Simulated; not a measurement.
# Collinear magnetic orders of EuAs3, part 2 of 2

A self-consistent run ends on one state, which hangs on the start. Several orders of EuAs3 are therefore started and their energies compared.

Plane-wave spin-polarised DFT; first run at PBEsol with U = 6 eV on Eu f; each input names its own settings.

So far, largest site moment (μB): step 2 (order 1, typed as ferro ++) 6.88; step 3 (start 2: antiferro +−) 6.89.

In doubt: couplings from runs with rigid moments are approximate, which bears on exchange couplings and what follows from them.

### Step 4. Run 3 (antiferro q=(0,0,1/2) +−−+)

Level of this step: PBEsol with U = 6 eV on Eu f; plane-wave spin-polarised DFT, collinear, default PAW files, self-consistent single point.

Wavevectors q are in fractions of the reciprocal vectors of the first cell as typed.

This order needs a doubled cell of 16 atoms.

input.yaml reads:

```yaml
crystal:
  lattice:
    - [4.696547138, -3.8199438, 0.0]
    - [4.696547138, 3.8199438, 0.0]
    - [-4.3377688956, 0.0, 10.6779561684]
  atoms:
    - { symbol: Eu, position: [0.83491374, 0.83491374, 0.33426787], spin: 7.0 }
    - { symbol: Eu, position: [0.83491374, 0.83491374, 0.83426787], spin: -7.0 }
    - { symbol: Eu, position: [0.16508626, 0.16508626, 0.16573213], spin: -7.0 }
    - { symbol: Eu, position: [0.16508626, 0.16508626, 0.66573213], spin: 7.0 }
    - { symbol: As, position: [0.50797848, 0.50797848, 0.1101823] }
    - { symbol: As, position: [0.50797848, 0.50797848, 0.6101823] }
    - { symbol: As, position: [0.49202152, 0.49202152, 0.3898177] }
    - { symbol: As, position: [0.49202152, 0.49202152, 0.8898177] }
    - { symbol: As, position: [0.63434257, 0.08973435, 0.09938415] }
    - { symbol: As, position: [0.63434257, 0.08973435, 0.59938415] }
    - { symbol: As, position: [0.08973435, 0.63434257, 0.09938415] }
    - { symbol: As, position: [0.08973435, 0.63434257, 0.59938415] }
    - { symbol: As, position: [0.36565743, 0.91026565, 0.40061585] }
    - { symbol: As, position: [0.36565743, 0.91026565, 0.90061585] }
    - { symbol: As, position: [0.91026565, 0.36565743, 0.40061585] }
    - { symbol: As, position: [0.91026565, 0.36565743, 0.90061585] }
magnetization:
  spin_polarized: true
kpoints:
  mp_grid: { grid: [8, 8, 4] }
hamiltonian:
  xc: pbesol
  hubbard:
    sites: [{ species: Eu, l: f, u_eff: 6.0 }]
    projectors: ortho-atomic
scf:
  occupations: { method: fermi_dirac, width: 0.15 }
  lower_state_search: "off"
checkpoint:
  write: ground.run
  compress: false
  write_wavefunctions: false
  write_every: 100000
```

Run with:

```
$ dft run input.yaml --threads 4 --pin off --max-ram 15360MiB --backend cpu --events-out ev --progress --plain --runs-dir out
```

Numbers of over 12 decimals in the logs are rounded to 6 here.

The log of the run:

```text
[...]
Crystal: 16 atoms, lattice volume = 383.137 Å³
Basis set: ecut = 420 eV, 7489 PW (Γ)
Bands: 166, of which v1, the nominal top of the filled ones, is band 124 counted from 1 (123 counted from 0)
Symmetry: 4 space group operations
[...]
k-points: 78 of 256
[...]
Starting moments: Σ|m| = 28 μB on 4 of 16 sites
[...]
k-point 1 ↑: bands = [... 120 lower, 9.7149, 9.8716, 11.0409, 11.2508, 11.3843, 11.5860, 11.7242, 12.1965, ... 41 higher]
  k-point 2 ↑: bands = [... 120 lower, 9.7477, 9.7655, 11.2352, 11.3466, 11.3518, 11.5301, 12.3349, 12.4326, ... 41 higher]
  k-point 77 ↓: bands = [... 120 lower, 9.9442, 10.0147, 10.3181, 10.3784, 10.9655, 11.0332, 11.8651, 11.8960, ... 41 higher]
Occupation matrices written to <dir>
[key lines of the parts left out:]
SCF converged after 16 iterations (14 of them on 166 bands)
Magnetization: 0.0000 μB (124.0000 up, 124.0000 down)
Free energy (F): -92422.953936 eV
Fermi energy:    11.041160 eV
```

Elapsed: 5 min, on 4 threads of Arm Neoverse V1, shared host; peak memory 7.3 GiB; 20 min of CPU time.

Site moment by atom:

| atom | site moment (μB) |
| --- | --- |
| Eu1 | 6.88 |
| Eu2 | -6.88 |
| Eu3 | -6.88 |
| Eu4 | 6.88 |
| As5 | -0.01 |
| As6 | 0.01 |
| As7 | 0.01 |
| As8 | -0.01 |
| As9 | 0.01 |
| As10 | -0.01 |
| As11 | 0.01 |
| As12 | -0.01 |
| As13 | -0.01 |
| As14 | 0.01 |
| As15 | -0.01 |
| As16 | 0.01 |

The run ends antiferromagnetic, with moments up to 6.88 μB, 0.366 meV an atom above the first run in free energy.

### Step 5. Start 4: antiferro q=(1/2,1/2,0) +−−+

This order needs a doubled cell of 16 atoms.

This run holds the same structure in another cell (a 6.054 → 12.108 Å, b 6.054 → 9.393 Å, c 11.525 → 5.763 Å, α 107.0 → 112.1°, γ 78.2 → 39.1°).

input.yaml, the sections that differ from step 4:

```yaml
crystal:
  lattice:
    - [9.393094276, -7.6398876, 0.0]
    - [9.393094276, 0.0, 0.0]
    - [-2.1688844478, 0.0, 5.3389780842]
  atoms:
    - { symbol: Eu, position: [0.0, 0.83491374, 0.66853574], spin: 7.0 }
    - { symbol: Eu, position: [0.5, 0.83491374, 0.66853574], spin: -7.0 }
    - { symbol: Eu, position: [0.0, 0.16508626, 0.33146426], spin: -7.0 }
    - { symbol: Eu, position: [0.5, 0.16508626, 0.33146426], spin: 7.0 }
    - { symbol: As, position: [0.0, 0.50797848, 0.2203646] }
    - { symbol: As, position: [0.5, 0.50797848, 0.2203646] }
    - { symbol: As, position: [0.0, 0.49202152, 0.7796354] }
    - { symbol: As, position: [0.5, 0.49202152, 0.7796354] }
    - { symbol: As, position: [0.27230411, 0.08973435, 0.1987683] }
    - { symbol: As, position: [0.77230411, 0.08973435, 0.1987683] }
    - { symbol: As, position: [0.72769589, 0.63434257, 0.1987683] }
    - { symbol: As, position: [0.22769589, 0.63434257, 0.1987683] }
    - { symbol: As, position: [0.72769589, 0.91026565, 0.8012317] }
    - { symbol: As, position: [0.22769589, 0.91026565, 0.8012317] }
    - { symbol: As, position: [0.27230411, 0.36565743, 0.8012317] }
    - { symbol: As, position: [0.77230411, 0.36565743, 0.8012317] }
kpoints:
  mp_grid: { grid: [4, 8, 8] }
# magnetization, hamiltonian, scf, checkpoint: as in step 4
```

The log of the run:

```text
band count auto-derived: 169, from the close of a first SCF at 166 (N_el = 248.0; filled up to band 124; 166 by the electrons, moments and atoms)
Engine: dft, aarch64-unknown-linux-gnu
Pseudopotentials: kind: paw
Pseudopotential: Eu, paw, valence charge 17, recommended cutoff 420 eV (normal), Eu.paw
Pseudopotential: As, paw, valence charge 15, recommended cutoff 420 eV (normal), As.paw
[...]
preconditioner: auto → Kerker (q_TF=auto, 2.538 Å⁻¹)  [metal: Δε(μ)=0.045 eV  Ē_g=11.798 eV  σ=0.150 eV  W_gap=0.08  n_scr=104 (ndim 8)  ℏωp=20.8 eV  f_vac=0.000  D(μ)=2.56/eV (n_scr^D=8)]
spin=Collinear: Kerker preconditioning applied to the charge; magnetization (m = ρ↑ − ρ↓) channel mixes plain (no charge-response kernel on spin).
[key lines of the parts left out:]
SCF converged after 14 iterations
Magnetization: 0.0000 μB (124.0000 up, 124.0000 down)
Free energy (F): -92422.964141 eV
Fermi energy:    11.043144 eV
```

Elapsed: 9.4 min, on 4 threads; peak memory 8.3 GiB.

The run was cut off at the time limit after its SCF loop had closed; no result of it is taken.

### Step 6. Order 5, typed as antiferro q=(1/2,1/2,1/2) +−−+

A self-consistent run from these starting moments shows which magnetic state they lead to.

The cell is doubled to 16 atoms to hold this order.

This run holds the same structure in another cell (a 6.054 → 12.108 Å, b 6.054 → 9.393 Å, c 11.525 → 7.035 Å, α 107.0 → 68.9°, β 107.0 → 51.6°, γ 78.2 → 39.1°).

input.yaml, the sections that differ from step 5:

```yaml
crystal:
  lattice:
    - [9.393094276, -7.6398876, 0.0]
    - [9.393094276, 0.0, 0.0]
    - [2.5276626902, -3.8199438, 5.3389780842]
  atoms:
    - { symbol: Eu, position: [0.66573213, 0.83491374, 0.66853574], spin: 7.0 }
    - { symbol: Eu, position: [0.16573213, 0.83491374, 0.66853574], spin: -7.0 }
    - { symbol: Eu, position: [0.83426787, 0.16508626, 0.33146426], spin: -7.0 }
    - { symbol: Eu, position: [0.33426787, 0.16508626, 0.33146426], spin: 7.0 }
    - { symbol: As, position: [0.8898177, 0.50797848, 0.2203646] }
    - { symbol: As, position: [0.3898177, 0.50797848, 0.2203646] }
    - { symbol: As, position: [0.6101823, 0.49202152, 0.7796354] }
    - { symbol: As, position: [0.1101823, 0.49202152, 0.7796354] }
    - { symbol: As, position: [0.17291996, 0.08973435, 0.1987683] }
    - { symbol: As, position: [0.67291996, 0.08973435, 0.1987683] }
    - { symbol: As, position: [0.62831174, 0.63434257, 0.1987683] }
    - { symbol: As, position: [0.12831174, 0.63434257, 0.1987683] }
    - { symbol: As, position: [0.32708004, 0.91026565, 0.8012317] }
    - { symbol: As, position: [0.82708004, 0.91026565, 0.8012317] }
    - { symbol: As, position: [0.87168826, 0.36565743, 0.8012317] }
    - { symbol: As, position: [0.37168826, 0.36565743, 0.8012317] }
# magnetization, kpoints, hamiltonian, scf, checkpoint: as in step 5
```

The log of the run:

```text
[...]
Crystal: 16 atoms, lattice volume = 383.137 Å³
Basis set: ecut = 420 eV, 7487 PW (Γ)
Bands: 166, of which v1, the nominal top of the filled ones, is band 124 counted from 1 (123 counted from 0)
Symmetry: 4 space group operations
[...]
k-points: 78 of 256
[...]
Starting moments: Σ|m| = 28 μB on 4 of 16 sites
[...]
k-point 1 ↑: bands = [... 120 lower, 9.8650, 10.0772, 10.1634, 11.0404, 11.1415, 11.4522, 11.8043, 12.1712, ... 41 higher]
  k-point 2 ↑: bands = [... 120 lower, 9.7401, 9.9822, 10.3458, 11.0005, 11.2927, 11.4420, 11.8858, 12.3011, ... 41 higher]
  k-point 77 ↓: bands = [... 120 lower, 9.8310, 9.8513, 10.3403, 10.6229, 11.1851, 11.3238, 11.5364, 11.5627, ... 41 higher]
Occupation matrices written to <dir>
[key lines of the parts left out:]
SCF converged after 17 iterations (15 of them on 166 bands)
Magnetization: -0.0000 μB (124.0000 up, 124.0000 down)
Free energy (F): -92422.975973 eV
Fermi energy:    11.047075 eV
```

Run time: 8.8 min. Hardware: 4 threads; peak memory 7.7 GiB.

The run ends antiferromagnetic, with moments up to 6.89 μB, 1.01 meV an atom below the first run in free energy.

### Step 7. The states side by side

Lowest of the starts tried; no proof of the ground state. Ranking, by row:

| typed order | final state | order kept | energy over the lowest (meV an atom) | energy (meV a magnetic atom) | largest moment (μB) | net moment (μB a cell) | atoms |
| --- | --- | --- | --- | --- | --- | --- | --- |
| antiferro q=(1/2,1/2,1/2) +--+ | antiferromagnetic | yes | 0 | 0 | 6.891 | 0 | 16 |
| ferro ++ | ferromagnetic | yes | 1.012 | 4.047 | 6.881 | 14 | 8 |
| antiferro +- | antiferromagnetic | yes | 1.161 | 4.644 | 6.885 | 0 | 8 |
| antiferro q=(0,0,1/2) +--+ | antiferromagnetic | yes | 1.377 | 5.509 | 6.881 | 0 | 16 |

### Step 8. Do the couplings give these energies?

Couplings from a run on the lowest state (rigid moments), the nearest shells, then any above a tenth of the largest J:

| pair | distance (Å) | mean J (meV) | range within the shell (meV) |
| --- | --- | --- | --- |
| Eu–Eu | 3.91 | 0.994 | 0 |
| Eu–Eu | 4.23 | 0.116 | 0 |
| Eu–Eu | 4.31 | 0.200 | 0 |
| Eu–Eu | 5.76 | 0.00656 | 0 |
| Eu–Eu | 5.84 | -0.0151 | 0 |
| Eu–Eu | 6.03 | -0.221 | 0 |
| Eu–Eu | 6.05 | -0.296 | 0 |
| Eu–Eu | 7.03 | 0.00558 | 0 |

With E = −Σ J e·e over ordered pairs, summed pair by pair out to 11.79 Å, the orders cost (meV a magnetic atom):

| typed order | self-consistent | from the couplings |
| --- | --- | --- |
| antiferro q=(1/2,1/2,1/2) +--+ | 0.0 | 0.0 |
| ferro ++ | 4.0 | 3.5 |
| antiferro +- | 4.6 | 4.8 |
| antiferro q=(0,0,1/2) +--+ | 5.5 | 4.5 |

### Step 9. Summary of results

- lowest state found: antiferromagnetic (typed antiferro q=(1/2,1/2,1/2) +−−+)
- largest site moment in that state: 6.89 μB
- net moment a cell in that state: 0 μB
- next state: ferromagnetic, 4.05 meV a magnetic atom higher

Of the runs that finished, the antiferromagnetic state from the start «antiferro q=(1/2,1/2,1/2) +−−+» lies lowest, with moments up to 6.89 μB, 4.0 meV a magnetic atom below the next, a ferromagnetic state. The moments on Eu change by no more than 1 % between the orders, so they keep their size. The couplings rank the orders otherwise than the self-consistent runs; why was not tested. Not in the ranking, since the run did not finish: «antiferro q=(1/2,1/2,0) +−−+».

To bear in mind: Only free energies at a smearing of 0.15 eV are compared; with states at the Fermi level the differences shift at zero width. Only 4 distinct collinear end states were compared; further patterns, canted and longer-period orders are not in the ranking. The cell is a computed entry of a database, at its computed volume; whether it is the phase that this substance takes at low temperature was not checked, so the results belong to this structure alone. The program's own search for lower states was off in the run that this rests on. The 4f shell is half filled, so it carries no orbital moment to first order.

[Logs and program files are shortened in this print: banners, set-up blocks, solver, clock and traceback lines can be left out without a mark of their own.]

[Logs are printed without paths, hosts, clocks, repeated set-up lines and the standing remarks that a program may print on its own settings, such as how far it seeks lower states.]

[Hosts, paths, dates, database ids (printed as entryN), source tags and the programs' standing remarks are cut or masked in the printed files.]

[Where a cell is said to come from a database of computed structures, the database is the Materials Project.]
